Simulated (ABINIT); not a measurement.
# SrTiO3 (Tausonite): a self-consistent loop beyond G0W0, cycle by cycle

Aim: iterate the self-energy on SrTiO3 (Tausonite) and follow the gap from cycle to cycle.

Calculated with ABINIT 10.8.3; PBE and many-body steps on it, plane waves.

**Experimental background.**

- Gap 3.77 eV: direct gap (M0 critical point); spectroscopic ellipsometry, second-derivative fit; 300 K; bulk crystal (commercial single crystal) (“Optical probe of ferroelectric order in bulk and thin film perovskite titanates”, 2013, arxiv:1309.1245).

## 1. Starting point

It takes space group Pm-3m (No. 221, cubic). The conventional cell has a = 3.905 Å, b = 3.905 Å, c = 3.905 Å, α = 90.00°, β = 90.00°, γ = 90.00°. Nearest to Sr lie 12 O at 2.76 Å. Nearest to Ti lie 6 O at 1.95 Å. Nearest to O lie 2 Ti at 1.95 Å and 4 Sr at 2.76 Å. Farther neighbours and most contacts between anions are not listed.

The cell and positions come from the Crystallography Open Database and are kept as given unless a step says otherwise.

## 2. Empty states on the mesh, 4×4×4 mesh, 124 bands

This step: ABINIT 10.8.3; DFT, PBE, plane waves, norm-conserving pseudopotentials.

The sums over transitions need many empty states on a uniform mesh; this step solves for them.

run.abi

```
acell 3*1.0 Angstrom
rprim 
  3.905280000000 0.000000000000 0.000000000000
  0.000000000000 3.905280000000 0.000000000000
  0.000000000000 0.000000000000 3.905280000000
ntypat 3
znucl 38 22 8
natom 5
typat 1 2 3 3 3
xred 
  0.500000000000 0.500000000000 0.500000000000
  0.000000000000 0.000000000000 0.000000000000
  0.500000000000 0.000000000000 0.000000000000
  0.000000000000 0.500000000000 0.000000000000
  0.000000000000 0.000000000000 0.500000000000
pp_dirpath "pseudos"
pseudos "Sr.upf, Ti.upf, O.upf"
ecut 38
ngkpt 4 4 4
nshiftk 1
shiftk 0 0 0
kptopt 1
chksymbreak 0
irdden 1
istwfk *1
nband 124
prtvol 0
optdriver 6
gwr_task "HDIAGO"
paral_kgb 0
occopt 1
indata_prefix "in"
outdata_prefix "out"
tmpdata_prefix "tmp"
```

Started as:

```
OMP_NUM_THREADS=1 mpirun -n 8 abinit run.abi > log
```

The log of the run:

```text
.Version 10.8.3 of ABINIT. v10.8.2 released Aug 2026.

 Symmetries : space group Pm -3 m (#221); Bravais cP (primitive cubic)
[... echo of the input left out ...]
== DATASET  1 ==================================================================
-   mpi_nproc: 8, omp_nthreads: 1 (-1 if OMP is not activated)

--- !DatasetInfo
iteration_state: {dtset: 1, }
dimensions: {natom: 5, nkpt: 10, mband: 124, nsppol: 1, nspinor: 1, nspden: 1, mpw: 4632, }
cutoff_energies: {ecut:  38.0, pawecutdg:  -1.0, }
[...]
Indirect band gap semiconductor
 Fundamental gap:     1.908 (eV)
   VBM:     6.925 (eV) at k: [ 5.0000E-01,  5.0000E-01,  5.0000E-01]
   CBM:     8.833 (eV) at k: [ 0.0000E+00,  0.0000E+00,  0.0000E+00]
 Direct gap:         2.263 (eV) at k: [ 0.0000E+00,  0.0000E+00,  0.0000E+00]

== END DATASET(S) ==============================================================
================================================================================

 -outvars: echo values of variables after computation  --------
           etotal      0.0000000000E+00
            nband         124
             nkpt          10
          spgroup         221
 [... the other variables as echoed above ...]

 Calculation completed.
```

Elapsed: 1.8 min, on 8 MPI ranks of Arm Neoverse V2, shared host; peak memory 9.1 GiB.

This step gave:

* gap: 1.908 eV
* k of the valence top: 0.5, 0.5, 0.5
* k of the conduction bottom: 0, 0, 0
* least direct gap: 2.263 eV
* k points computed: 10
* lowest point of the top converged band, above the valence top: 67.7974 eV

On this mesh the gap is 1.908 eV.

The density comes from a self-consistent run that is not shown.

## 3. Screening, 4×4×4 mesh, 116 bands, screening to 136.1 eV

The RPA dielectric matrix is built and inverted for each q.

This step: RPA screening on PBE, plane waves, norm-conserving pseudopotentials.

run.abi: that of step 2 with these lines changed.

```diff
@@ -23,10 +23,11 @@
 chksymbreak 0
-irdden 1
 istwfk *1
-nband 124
-prtvol 0
-optdriver 6
-gwr_task "HDIAGO"
-paral_kgb 0
 occopt 1
+irdwfk 1
+optdriver 3
+nband 116
+ecuteps 5
+inclvkb 2
+awtr 1
+symchi 1
 indata_prefix "in"
```

The log of the run:

```text
.Version 10.8.3 of ABINIT. v10.8.2 released Aug 2026.

 Symmetries : space group Pm -3 m (#221); Bravais cP (primitive cubic)
[... echo of the input left out ...]
== DATASET  1 ==================================================================
-   mpi_nproc: 8, omp_nthreads: 1 (-1 if OMP is not activated)

--- !DatasetInfo
iteration_state: {dtset: 1, }
dimensions: {natom: 5, nkpt: 10, mband: 116, nsppol: 1, nspinor: 1, nspden: 1, mpw: 4632, }
cutoff_energies: {ecut:  38.0, pawecutdg:  -1.0, }
electrons: {nelect:   4.00000000E+01, charge:   0.00000000E+00, occopt:   1.00000000E+00, tsmear:   1.00000000E-02, }

 SCREENING: Calculation of the susceptibility and dielectric matrices

 Based on a program developped by R.W. Godby, V. Olevano, G. Onida, and L. Reining.
 Incorporated in ABINIT by V. Olevano, G.-M. Rignanese, and M. Torrent.
.Using double precision arithmetic ; gwpc =  8

[... cell and pseudopotentials left out ...]
--------------------------------------------------------------------------------

 ==== K-mesh for the wavefunctions ====
 Number of points in the irreducible wedge :    10
[... list of points left out ...]
 Together with 48 symmetry operations and time-reversal symmetry
 yields    64 points in the full Brillouin Zone.

 ==== Q-mesh for the screening function ====
 Number of points in the irreducible wedge :    10
[... list of points left out ...]
 Together with 48 symmetry operations and time-reversal symmetry
 yields    64 points in the full Brillouin Zone.

 setmesh: FFT mesh size selected  =    27x   27x   27
          total number of points  =        19683

 vcoul_init : cutoff-mode = AUXILIARY_FUNCTION
 q-points for optical limit:   1
     1)      0.000010    0.000020    0.000030

- screening: taking advantage of time-reversal symmetry
- Maximum band index for partially occupied states nbvw = 20
- Remaining bands to be divided among processors   nbcw = 96
- Number of bands treated by each node ~12

 Number of electrons calculated from density =   40.0000; Expected =   40.0000
 average of density, n =  0.099519
 r_s =    1.3387
 omega_plasma =   30.4305 [eV]

 calculating chi0 at frequencies [eV] :
  1    0.000000E+00    0.000000E+00
  2    0.000000E+00    3.043050E+01

--------------------------------------------------------------------------------
  q-point number  1        q = ( 0.000000, 0.000000, 0.000000) [r.l.u.]
--------------------------------------------------------------------------------
[... chi0 elements left out ...]
 For q-point:  0.000010 0.000020 0.000030
  dielectric constant =   6.4093
  dielectric constant without local fields =   6.7680

  Average fulfillment of the sum rule on Im[epsilon] for q-point    1 :     62.67  [%]
[... wings left out ...]
  q-point number  2        q = ( 0.250000, 0.000000, 0.000000) [r.l.u.]
--------------------------------------------------------------------------------
[... chi0 elements left out ...]
  Average fulfillment of the sum rule on Im[epsilon] for q-point    2 :     74.19  [%]

 [... 8 further q-points ...]
```

Wall time 27 s (8 MPI ranks); peak memory 1.8 GiB; 3.6 min of CPU time.

Numbers from this step:

- ε∞ with local fields, on this mesh, along the program's q direction: 6.409
- the same without local fields: 6.768
- plasma frequency: 30.43 eV
- plane waves in the screening matrix: 203

Local fields lower ε∞ by 5 %. On a Γ-centred mesh this coarse the value itself is usually too large, while a short band sum pulls it down.

## 4. G0W0

The self-energy is evaluated for the states that the input lists, and the levels follow from it, in one-shot runs by the linearised quasiparticle equation.

This step: G0W0 on PBE, plane waves, norm-conserving pseudopotentials.

run.abi: that of step 3 with these lines changed.

```diff
@@ -26,8 +26,17 @@
 irdwfk 1
-optdriver 3
+optdriver 4
 nband 116
+gwcalctyp 0
+ecutsigx 38
+symsigma 1
+nkptgw 2
+kptgw 
+  0.5000000000 0.5000000000 0.5000000000
+  0.0000000000 0.0000000000 0.0000000000
+bdgw 
+  18 23
+  18 23
 ecuteps 5
-inclvkb 2
-awtr 1
-symchi 1
+irdscr 1
+ppmodel 1
 indata_prefix "in"
```

The log of the run:

```text
.Version 10.8.3 of ABINIT. v10.8.2 released Aug 2026.

 Symmetries : space group Pm -3 m (#221); Bravais cP (primitive cubic)
[... echo of the input left out ...]
== DATASET  1 ==================================================================
-   mpi_nproc: 8, omp_nthreads: 1 (-1 if OMP is not activated)

--- !DatasetInfo
iteration_state: {dtset: 1, }
dimensions: {natom: 5, nkpt: 10, mband: 116, nsppol: 1, nspinor: 1, nspden: 1, mpw: 4632, }
cutoff_energies: {ecut:  38.0, pawecutdg:  -1.0, }
electrons: {nelect:   4.00000000E+01, charge:   0.00000000E+00, occopt:   1.00000000E+00, tsmear:   1.00000000E-02, }

 SIGMA: Calculation of the GW corrections

 Based on a program developped by R.W. Godby, V. Olevano, G. Onida, and L. Reining.
 Incorporated in ABINIT by V. Olevano, G.-M. Rignanese, and M. Torrent.
.Using double precision arithmetic ; gwpc =  8

[... cell and pseudopotentials left out ...]
--------------------------------------------------------------------------------

 ==== K-mesh for the wavefunctions ====
 Number of points in the irreducible wedge :    10
[... list of points left out ...]
 Together with 48 symmetry operations and time-reversal symmetry
 yields    64 points in the full Brillouin Zone.

 ==== Q-mesh for screening function ====
 Number of points in the irreducible wedge :    10
[... list of points left out ...]
 Together with 48 symmetry operations and time-reversal symmetry
 yields    64 points in the full Brillouin Zone.

 vcoul_init : cutoff-mode = AUXILIARY_FUNCTION
 q-points for optical limit:   1
     1)      0.000010    0.000020    0.000030
 setmesh: FFT mesh size selected  =    45x   45x   45
          total number of points  =        91125

 Number of electrons calculated from density =   40.0000; Expected =   40.0000
 average of density, n =  0.099519
 r_s =    1.3387
 omega_plasma =   30.4305 [eV]

 === KS Band Gaps ===
  >>>> For spin  1
   Minimum direct gap =   2.2628 [eV], located at k-point      :   0.0000  0.0000  0.0000
   Fundamental gap    =   1.9077 [eV], Top of valence bands at :   0.5000  0.5000  0.5000
                                       Bottom of conduction at :   0.0000  0.0000  0.0000
 SIGMA fundamental parameters:
 PLASMON POLE MODEL  1
 number of plane-waves for SigmaX                 4457
 number of plane-waves for SigmaC and W            203
 number of plane-waves for wavefunctions          4457
 number of bands                                   116
 number of independent spin polarizations            1
 number of spinorial components                      1
 number of k-points in IBZ                          10
 number of q-points in IBZ                          10
 number of symmetry operations                      48
 number of k-points in BZ                           64
 number of q-points in BZ                           64
 number of frequencies for dSigma/dE                 9
 frequency step for dSigma/dE [eV]                0.25
 number of omega for Sigma on real axis              0
 max omega for Sigma on real axis  [eV]           0.00
 zcut for avoiding poles [eV]                     0.10

 EPSILON^-1 parameters (SCR file):
 dimension of the eps^-1 matrix on file            203
 dimension of the eps^-1 matrix used               203
 number of plane-waves for wavefunctions          4457
 number of bands                                   116
 number of q-points in IBZ                          10
 number of frequencies                               2
 number of real frequencies                          1
 number of imag frequencies                          1

 matrix elements of self-energy operator (all in [eV])

 Perturbative Calculation

--- !SelfEnergy_ee
iteration_state: {dtset: 1, }
kpoint     : [   0.500,    0.500,    0.500, ]
spin       : 1
KS_gap     :    4.517
QP_gap     :    6.459
Delta_QP_KS:    1.943
data: !SigmaeeData |
     Band     E0 <VxcDFT>   SigX SigC(E0)      Z dSigC/dE  Sig(E)    E-E0       E
       18   6.925 -20.195 -25.189   5.000   0.769  -0.300 -20.190   0.005   6.930
       19   6.925 -20.195 -25.189   5.000   0.769  -0.300 -20.190   0.005   6.930
       20   6.925 -20.195 -25.189   5.000   0.769  -0.300 -20.190   0.005   6.930
       21  11.442 -21.983 -12.959  -6.416   0.747  -0.339 -20.036   1.947  13.389
       22  11.442 -21.983 -12.959  -6.416   0.747  -0.339 -20.036   1.947  13.389
       23  11.442 -21.983 -12.959  -6.416   0.747  -0.339 -20.036   1.947  13.389

--- !SelfEnergy_ee
iteration_state: {dtset: 1, }
kpoint     : [   0.000,    0.000,    0.000, ]
spin       : 1
KS_gap     :    2.263
QP_gap     :    3.861
Delta_QP_KS:    1.598
data: !SigmaeeData |
     Band     E0 <VxcDFT>   SigX SigC(E0)      Z dSigC/dE  Sig(E)    E-E0       E
[...]
21   8.833 -18.883 -11.450  -5.401   0.783  -0.276 -17.291   1.592  10.425
       22   8.833 -18.883 -11.450  -5.401   0.783  -0.276 -17.291   1.592  10.425
       23   8.833 -18.883 -11.450  -5.401   0.783  -0.276 -17.291   1.592  10.425

== END DATASET(S) ==============================================================
================================================================================

 -outvars: echo values of variables after computation  --------
           etotal      0.0000000000E+00
            nband         116
             nkpt          10
          spgroup         221
 [... the other variables as echoed above ...]

 Calculation completed.
```

Elapsed: 6.4 s, on 8 MPI ranks; peak memory 1.8 GiB; 51 s of CPU time.

Numbers from this step:

- G0W0 gap on the points computed: 3.495 eV
- starting gap on the mesh: 1.908 eV
- k of the valence top: 0.5, 0.5, 0.5
- k of the conduction bottom: 0, 0, 0
- Z at the valence top: 0.769
- Z at the conduction bottom: 0.783
- least direct G0W0 gap on the computed points: 3.861 eV

The gap on the mesh goes from 1.91 eV to 3.50 eV, a correction of +1.59 eV.

## 5. QSGW, cycle 1

This step: QSGW on PBE, plane waves, norm-conserving pseudopotentials.

run.abi: that of step 4 with these lines changed.

```diff
@@ -28,12 +28,28 @@
 nband 116
-gwcalctyp 0
+gwcalctyp 28
 ecutsigx 38
-symsigma 1
-nkptgw 2
+symsigma 0
+nkptgw 10
 kptgw 
+  0.0000000000 0.0000000000 0.0000000000
+  0.2500000000 0.0000000000 0.0000000000
+  0.5000000000 0.0000000000 0.0000000000
+  0.2500000000 0.2500000000 0.0000000000
+  0.5000000000 0.2500000000 0.0000000000
+  0.5000000000 0.5000000000 0.0000000000
+  0.2500000000 0.2500000000 0.2500000000
+  0.5000000000 0.2500000000 0.2500000000
+  0.5000000000 0.5000000000 0.2500000000
   0.5000000000 0.5000000000 0.5000000000
-  0.0000000000 0.0000000000 0.0000000000
 bdgw 
-  18 23
-  18 23
+  12 31
+  12 31
+  12 31
+  12 31
+  12 31
+  12 31
+  12 31
+  12 31
+  12 31
+  12 31
 ecuteps 5
@@ -41,2 +57,3 @@
 ppmodel 1
+rhoqpmix 0.3
 indata_prefix "in"
```

The log of the run:

```text
.Version 10.8.3 of ABINIT. v10.8.2 released Aug 2026.

 Symmetries : space group Pm -3 m (#221); Bravais cP (primitive cubic)
[... echo of the input left out ...]
== DATASET  1 ==================================================================
-   mpi_nproc: 8, omp_nthreads: 1 (-1 if OMP is not activated)

--- !DatasetInfo
iteration_state: {dtset: 1, }
dimensions: {natom: 5, nkpt: 10, mband: 116, nsppol: 1, nspinor: 1, nspden: 1, mpw: 4632, }
cutoff_energies: {ecut:  38.0, pawecutdg:  -1.0, }
electrons: {nelect:   4.00000000E+01, charge:   0.00000000E+00, occopt:   1.00000000E+00, tsmear:   1.00000000E-02, }

 SIGMA: Calculation of the GW corrections

 Based on a program developped by R.W. Godby, V. Olevano, G. Onida, and L. Reining.
 Incorporated in ABINIT by V. Olevano, G.-M. Rignanese, and M. Torrent.
.Using double precision arithmetic ; gwpc =  8

[... cell and pseudopotentials left out ...]
--------------------------------------------------------------------------------

 ==== K-mesh for the wavefunctions ====
 Number of points in the irreducible wedge :    10
[... list of points left out ...]
 Together with 48 symmetry operations and time-reversal symmetry
 yields    64 points in the full Brillouin Zone.

 ==== Q-mesh for screening function ====
 Number of points in the irreducible wedge :    10
[... list of points left out ...]
 Together with 48 symmetry operations and time-reversal symmetry
 yields    64 points in the full Brillouin Zone.

 vcoul_init : cutoff-mode = AUXILIARY_FUNCTION
 q-points for optical limit:   1
     1)      0.000010    0.000020    0.000030
 setmesh: FFT mesh size selected  =    45x   45x   45
          total number of points  =        91125

 Number of electrons calculated from density =   40.0000; Expected =   40.0000
[...]
spin       : 1
KS_gap     :    4.166
QP_gap     :    6.680
Delta_QP_KS:    2.514
data: !SigmaeeData |
     Band     E_DFT   <VxcDFT>   E(N-1)  <Hhartree>   SigX  SigC[E(N-1)]    Z     dSigC/dE  Sig[E(N)]  DeltaE  E(N)_pert E(N)_diago
[...]
--- !SelfEnergy_ee
iteration_state: {dtset: 1, }
kpoint     : [   0.500,    0.500,    0.500, ]
spin       : 1
KS_gap     :    4.517
QP_gap     :    7.117
Delta_QP_KS:    2.601
data: !SigmaeeData |
     Band     E_DFT   <VxcDFT>   E(N-1)  <Hhartree>   SigX  SigC[E(N-1)]    Z     dSigC/dE  Sig[E(N)]  DeltaE  E(N)_pert E(N)_diago
[...]
30    16.662   -12.981    16.662    29.644    -6.411    -4.641     1.000     0.000   -11.052     1.929    18.591    18.591
       31    17.173    -9.824    17.173    26.997    -4.349    -4.718     1.000     0.000    -9.067     0.757    17.930    18.591

 New Fermi energy :        3.264858E-01 Ha ,    8.884132E+00 eV

 === QP Band Gaps ===
  >>>> For spin  1
   Minimum direct gap =   4.2720 [eV], located at k-point      :   0.0000  0.0000  0.0000
   Fundamental gap    =   3.9035 [eV], Top of valence bands at :   0.5000  0.5000  0.5000
                                       Bottom of conduction at :   0.0000  0.0000  0.0000

 writing QP data on file : out_QPS

 Convergence of QP corrections
 >>>>> For spin  1 <<<<<
.  kptgw no:  1; Maximum DeltaE = (  -0.566  -0.000) for band index: 14
.  kptgw no:  2; Maximum DeltaE = (  -0.558   0.002) for band index: 13
.  kptgw no:  3; Maximum DeltaE = (  -0.565   0.001) for band index: 13
[...]
.  kptgw no:  9; Maximum DeltaE = (  -0.271   0.000) for band index: 17
.  kptgw no: 10; Maximum DeltaE = (  -0.514   0.052) for band index: 17

== END DATASET(S) ==============================================================
================================================================================

 -outvars: echo values of variables after computation  --------
           etotal      0.0000000000E+00
            nband         116
             nkpt          10
          spgroup         221
 [... the other variables as echoed above ...]

 Calculation completed.
```

The job ended after 2.8 min (8 MPI ranks; peak memory 4 GiB; 22 min of CPU time).

This step gave:

| Quantity | Value |
| --- | --- |
| quasiparticle gap on the mesh | 3.904 eV |
| gap of the density functional on the mesh | 1.908 eV |
| k of the valence top | 0.5, 0.5, 0.5 |
| k of the conduction bottom | 0, 0, 0 |
| Z at the valence top | 1 |
| Z at the conduction bottom | 1 |
| least direct quasiparticle gap on the computed points | 4.272 eV |

Against G0W0 in ABINIT (4×4×4 mesh, 116 bands, screening to 136.1 eV, Godby-Needs plasmon pole), the gap moves by +0.409 eV.

(Part 1 of 5 ends here.)

[Paths, hosts, dates, memory and timing lines, banners, echoed tables and standing remarks are left out of the program output.]

[Logs are printed without paths, hosts, clocks, repeated set-up lines and the standing remarks that a program may print on its own settings, such as how far it seeks lower states.]

[Runs of the session that timed out or met a known fault of the program may be left out.]

[Hosts, paths, dates, database ids (printed as entryN), source tags and the programs' standing remarks are cut or masked in the printed files.]

[G0W0 gaps are taken among the corrected bands and points alone; a level outside them can change the order at an edge.]

[Where the unnamed code stands beside ABINIT at settings called matched, ABINIT's density can come from a denser mesh and the files from another edition; pairs whose starting gaps differed by over 0.03 eV were left out, so agreement reads better than it is.]
